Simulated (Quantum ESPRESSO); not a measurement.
# Elastic constants of hcp titanium for a c-axis film, from biaxial and uniaxial strain series

Titanium films often grow with the hexagonal c axis along the normal. A symmetric diffraction scan sees only the spacing along c, while the stress that bends the substrate or peels the film acts in the plane. The elastic constants connect the two. We derive which ones are needed, obtain them from two computed strain series, and test them on a third loading, hydrostatic pressure.

## Three constants and one relation

Let the in-plane strain $\varepsilon_\parallel$ be equal in all directions and let $\varepsilon_\perp$ be the strain along c. Around a three-, four- or sixfold axis this state produces no shear stress, and Hooke's law reduces to

$$\sigma_\parallel=(C_{11}+C_{12})\,\varepsilon_\parallel+C_{13}\,\varepsilon_\perp,\qquad \sigma_{33}=2C_{31}\,\varepsilon_\parallel+C_{33}\,\varepsilon_\perp .$$

$C_{11}$ and $C_{12}$ enter only as a sum. We keep $C_{31}$ apart from $C_{13}$ for the moment.

A film has a free surface, $\sigma_{33}=0$. Then $\varepsilon_\perp=-D\varepsilon_\parallel$ and $\sigma_\parallel=M\varepsilon_\parallel$. A rod pulled along c has free sides, $\sigma_\parallel=0$. Then $\varepsilon_\parallel=-\nu_c\varepsilon_\perp$ and $\sigma_{33}=E_c\varepsilon_\perp$. The four slopes are

$$D=\frac{2C_{31}}{C_{33}},\quad \nu_c=\frac{C_{13}}{C_{11}+C_{12}},\quad M=(C_{11}+C_{12})(1-D\nu_c),\quad E_c=C_{33}(1-D\nu_c).$$

Multiplying out gives $E_cD=2C_{31}(1-D\nu_c)$ and $2\nu_cM=2C_{13}(1-D\nu_c)$. If an elastic energy exists, its mixed second derivatives are equal, so $C_{31}=C_{13}$ and

$$E_cD=2\nu_cM .$$

Under pressure both stresses equal $-P$. Solving the two equations for the shrinkage per unit pressure gives

$$\beta_a=\frac{C_{33}-C_{13}}{\Delta},\quad \beta_c=\frac{C_{11}+C_{12}-2C_{13}}{\Delta},\quad \Delta=C_{33}(C_{11}+C_{12})-2C_{13}^2,\quad \frac1B=2\beta_a+\beta_c .$$

## The slopes for titanium

The strains and stresses come from density-functional calculations with the PBEsol functional, for a static lattice with the atoms relaxed in every cell.

| quantity | symbol | value | unit | origin |
| --- | --- | --- | --- | --- |
| in-plane strain of a film, tension positive | $\varepsilon_\parallel$ | 0.4 | % | chosen condition |
| lattice constant a, relaxed with PBEsol | $a_0$ | 2.9008 | Å | computed [1] |

[1] Computed: Quantum ESPRESSO 7.5, plane waves, GBRV 1.5 ultrasoft potentials, PBEsol.

In the first series the in-plane cell is held and the c axis is free.

Series under biaxial strain in the (0001) plane: imposed strain ε, free strain ε′ (along the normal) and mean in-plane stress σ (tension positive), both from their values at ε = 0 (computed: Quantum ESPRESSO 7.5, plane waves, GBRV 1.5 ultrasoft potentials, PBEsol, atoms relaxed at each strain):

| ε (%) | ε′ (%) | σ (GPa) | ε² | ε·ε′ | ε·σ |
| --- | --- | --- | --- | --- | --- |
| −1.0 | 0.820 | −2.150 | 1.00 | −0.820 | 2.150 |
| 1.0 | −0.776 | 2.017 | 1.00 | −0.776 | 2.017 |
| sum |  |  | 2.00 | −1.596 | 4.167 |

Each slope is a least-squares line through the origin. With strains of equal size and opposite sign, the quadratic part of the response cancels in the sums. The cubic part does not, so a slope over ±1 % differs somewhat from the slope at vanishing strain. Both series also include runs at larger strains, which are left out of the tables and the fits.

$$D_{0001}=-\frac{\sum\varepsilon\varepsilon'}{\sum\varepsilon^2}=\frac{1.596}{2.00}=0.7980$$

Strains in per cent bring a factor of 100 into the modulus:

$$M_{0001}=100\times\frac{4.167\ \text{GPa}}{2.00}=208.3\ \text{GPa},$$

where the half unit in the next place is dropped.

In the second series c is held and the in-plane cell is free.

Series under uniaxial stress along [0001]: imposed strain ε, free strain ε′ (across the axis) and axial stress σ (tension positive), both from their values at ε = 0 (computed: Quantum ESPRESSO 7.5, plane waves, GBRV 1.5 ultrasoft potentials, PBEsol, atoms relaxed at each strain):

| ε (%) | ε′ (%) | σ (GPa) | ε² | ε·ε′ | ε·σ |
| --- | --- | --- | --- | --- | --- |
| −1.0 | 0.307 | −1.590 | 1.00 | −0.307 | 1.590 |
| 1.0 | −0.286 | 1.518 | 1.00 | −0.286 | 1.518 |
| sum |  |  | 2.00 | −0.593 | 3.108 |

$$\nu_c=\frac{0.593}{2.00}=0.2965$$

## The constants

The stress column of the second series is left aside, to serve as a test. The other three slopes suffice:

$$C_{11}+C_{12}=\frac{M_{0001}}{1-D_{0001}\nu_c}=\frac{208.3\ \text{GPa}}{1-0.7980\times0.2965}=272.9\ \text{GPa}$$

$$C_{13}=\nu_c(C_{11}+C_{12})=0.2965\times272.9\ \text{GPa}=80.91\ \text{GPa}$$

$$C_{33}=\frac{2C_{13}}{D_{0001}}=\frac{2\times80.91\ \text{GPa}}{0.7980}=202.8\ \text{GPa}$$

Poisson's ratio is the sensitive input: an error of 1 % in $\nu_c$ moves both $C_{13}$ and $C_{33}$ by about 1.3 %, because it also enters through $C_{11}+C_{12}$.

The predicted Young's modulus along c is

$$E_c=C_{33}-2\nu_cC_{13}=202.8-2\times0.2965\times80.91=154.8\ \text{GPa}.$$

## Under pressure

$$\Delta=202.8\times272.9-2\times80.91^2=42250\ \text{GPa}^2$$

With $1/\text{GPa}=1000/\text{TPa}$,

$$\beta_a=1000\times\frac{202.8-80.91}{42250}=2.88\ \text{TPa}^{-1}$$

$$\beta_c=1000\times\frac{272.9-2\times80.91}{42250}=2.63\ \text{TPa}^{-1}$$

$$B=\frac{1000}{2\times2.88+2.63}=119\ \text{GPa}$$

These values can be held against cells relaxed directly under hydrostatic stress.

Rows under hydrostatic stress (computed: Quantum ESPRESSO 7.5, plane waves, GBRV 1.5 ultrasoft potentials, PBEsol, shape and atoms relaxed):

| P (GPa) | ln(V/V₀) | a (Å) | c (Å) |
| --- | --- | --- | --- |
| 4.982 | −0.03889 | 2.8621 | 4.5346 |
| −0.006 | 0.00000 | 2.9008 | 4.5894 |
| −4.002 | 0.03582 | 2.9366 | 4.6414 |

For the reference values, a parabola in $P$ is laid through the three values of $y=\ln(V/V_0)$, $\ln a$ or $\ln c$. The slope of a parabola is linear in $P$ and equals each chord's slope at the chord's midpoint. Interpolating between the midpoints gives, with the rows numbered from the top and $s_{ij}$ the slope of the chord between rows $i$ and $j$,

$$y'(P_2)=\frac{(P_2-P_3)\,s_{12}+(P_1-P_2)\,s_{23}}{P_1-P_3}.$$

The middle row lies at zero pressure for this purpose. The compressibilities are $-y'$ for $\ln a$ and $\ln c$, and $B=-1/y'$ for the volume.

## A film under 0.4 % tension

$$\sigma=M_{0001}\,\varepsilon_\parallel=208.3\ \text{GPa}\times\frac{0.4000}{100}=0.833\ \text{GPa}$$

$$\frac{\Delta c}{c}=-D_{0001}\,\varepsilon_\parallel=-0.7980\times0.4000\ \%=-0.319\ \%$$

| step | symbol | value | unit |
| --- | --- | --- | --- |
| ratio −ε⊥/ε∥ for (0001) | $D_{0001}$ | 0.7980 | – |
| biaxial modulus for (0001) | $M_{0001}$ | 208.3 | GPa |
| Poisson's ratio for stress along c | $\nu_c$ | 0.2965 | – |
| C₁₁ + C₁₂ | $C_{11}+C_{12}$ | 272.9 | GPa |
| C₁₃ | $C_{13}$ | 80.91 | GPa |
| C₃₃ | $C_{33}$ | 202.8 | GPa |
| Young's modulus along c, predicted | $E_c$ | 154.8 | GPa |
| determinant | $\Delta$ | 42250 | GPa² |
| linear compressibility along a | $\beta_a$ | 2.88 | 1/TPa |
| linear compressibility along c | $\beta_c$ | 2.63 | 1/TPa |
| bulk modulus | $B$ | 119 | GPa |
| its stress | $\sigma$ | 0.833 | GPa |
| relative change of the c lattice constant, as a symmetric diffraction scan sees it | $\Delta c/c$ | −0.319 | % |

| quantity | by hand | reference | unit | hand value less reference |
| --- | --- | --- | --- | --- |
| Young's modulus along c | 154.8 | 155.4 (a) | GPa | −0.60 (−0.4 %) |
| bulk modulus | 119 | 118 (b) | GPa | +1.0 (+0.8 %) |
| linear compressibility along a | 2.88 | 2.90 (b) | 1/TPa | −0.020 (−0.7 %) |
| linear compressibility along c | 2.63 | 2.64 (b) | 1/TPa | −0.010 (−0.4 %) |
| C₁₃, against measurement | 80.91 | 69 (c) | GPa | +11.9 (+17.3 %) |
| C₃₃, against measurement | 202.8 | 181 (c) | GPa | +21.8 (+12.0 %) |
| lattice constant a, against measurement (context: the zero of strain) | 2.9008 | 2.9536 (d) | Å | −0.053 (−1.8 %) |

(a) Full calculation: Quantum ESPRESSO 7.5, plane waves, GBRV 1.5 ultrasoft potentials, PBEsol, atoms relaxed at each strain, slope through the origin as in the table.

(b) Full calculation: Quantum ESPRESSO 7.5, plane waves, GBRV 1.5 ultrasoft potentials, PBEsol, shape and atoms relaxed under hydrostatic stress, slope at zero pressure of a parabola through the three rows.

(c) Measured: "Diffraction-based determination of single-crystal elastic constants of polycrystalline titanium alloys" (2019, PubMed Central 6782078); ultrasonic; pure Ti single crystal, earlier work; Literature single-crystal value quoted for comparison.

(d) Measured: "Impact of oxygen ordering on titanium lattice parameters" (2024, arXiv:2402.07147); 298 K; XRD, Rietveld refinement; recrystallized polycrystalline plate, 600 wppm oxygen; textured sample, prismatic peak absent, so a is less precise than c; stated uncertainty 0.0034 %.

## What the comparison shows

**The two series obey the reciprocal relation.** The predicted $E_c$ lies 0.4 % below the slope of the unused stress column. The small stresses left along the free directions do not explain this miss: correcting the slopes for them leaves it about as large. Finite strain is the likelier cause. The relation is exact only for slopes at vanishing strain, and those over ±1 % keep a cubic part. In the biaxial series, runs at larger strain give a higher $D$ and a lower $M$, each shifted by more than 0.4 %. Both shifts lower the predicted $E_c=2\nu_cM/D$, which is the direction of the miss. How $\nu_c$ and the axial stress slope change with the size of the strain is not examined here, so the cause is likely but not proven. Because the relation follows from the existence of an elastic energy, it checks the two series against each other, up to this finite-strain part, and says nothing about the functional.

**The constants carry over to pressure.** The bulk modulus and both linear compressibilities agree with the hydrostatic runs within 1 %. This does not fix the constants at vanishing strain equally well, because the strain slopes keep a cubic part and the parabola in $P$ makes no allowance for one. The computed crystal shrinks slightly more along a than along c: $c/a$ rises by roughly 0.1 % from the middle row of the hydrostatic table to the compressed one.

This ordering should not be transferred to real titanium without further evidence. The sign of $\beta_a-\beta_c$ is that of $C_{33}+C_{13}-(C_{11}+C_{12})$, which is only about 11 GPa here. The computed $C_{33}$ and $C_{13}$ miss the measured ones by 21.8 and 11.9 GPa.

**Against measurement the crystal is too stiff**, by 12 % in $C_{33}$ and 17 % in $C_{13}$. The references are ultrasonic single-crystal values quoted second-hand in a later paper. One cause can be sized. The computed $a$ is 1.8 % shorter than the measured one, and stretching the computed cell that far would take a hydrostatic tension of roughly 6 GPa. The chords of the hydrostatic table show $B$ changing by roughly 4 GPa per GPa, so it would fall by about a fifth. If $C_{13}$ and $C_{33}$ soften in similar proportion, which is argued and not shown, the short cell is enough to account for the whole excess. The measured constants also contain the effect of lattice vibrations, which the static ones lack. What error would remain at the measured volume, and of which sign, is not settled by these values.

For the film, the ratio $C_{13}/C_{33}$ is 0.40 computed and 0.38 measured, so the predicted change of $c$ is good to about 5 %. The error of the predicted stress depends on $C_{11}+C_{12}$ as well, which is not held against a measurement here.

## Range of validity

- **Strain.** At 1 % the stress in compression exceeds that in tension by about 7 %. At 0.4 % tension the linear law therefore overstates the stress by about 1 %. At larger strains third-order elastic constants are needed, and fourth-order ones for the cubic part of the response. That part is already present in the slopes over ±1 %: it makes $D$ somewhat too high and $M$ somewhat too low, and for a given $\nu_c$ both errors make $C_{33}$ too low. A real film may first yield or form dislocations, and its stress is then set by plastic flow.
- **Temperature and pressure.** The constants are static ones and change on heating. At high temperature hcp titanium gives way to the bcc phase, and under pressure to the ω phase, each with its own constants.
- **Composition.** Dissolved oxygen or hydrogen changes the unstrained $c$. A symmetric scan alone cannot tell this from elastic strain, and a second, inclined reflection is needed.
- **Thickness and texture.** In a film of a few atomic layers, surface stress adds to the bulk response. A polycrystalline film follows the same law as long as its grains keep c along the normal; tilted grains bring in the remaining elastic constants.

Measured cost of this study's runs, whether or not they are used above (Quantum ESPRESSO's pw.x, cell relaxation, PBEsol, Ti, 2 atoms, k-mesh 17×17×10, cutoff 680.3 eV), on shared hosts:

| hardware | runs | wall time |
| --- | --- | --- |
| 4 MPI ranks of Arm Neoverse V1 | 8 | 41 to 70 s each |
| 4 MPI ranks of Intel Xeon Platinum 8488C (Sapphire Rapids) | 8 | 44 to 97 s each |
| 4 MPI ranks of Arm Neoverse V2 | 8 | 34 to 92 s each |
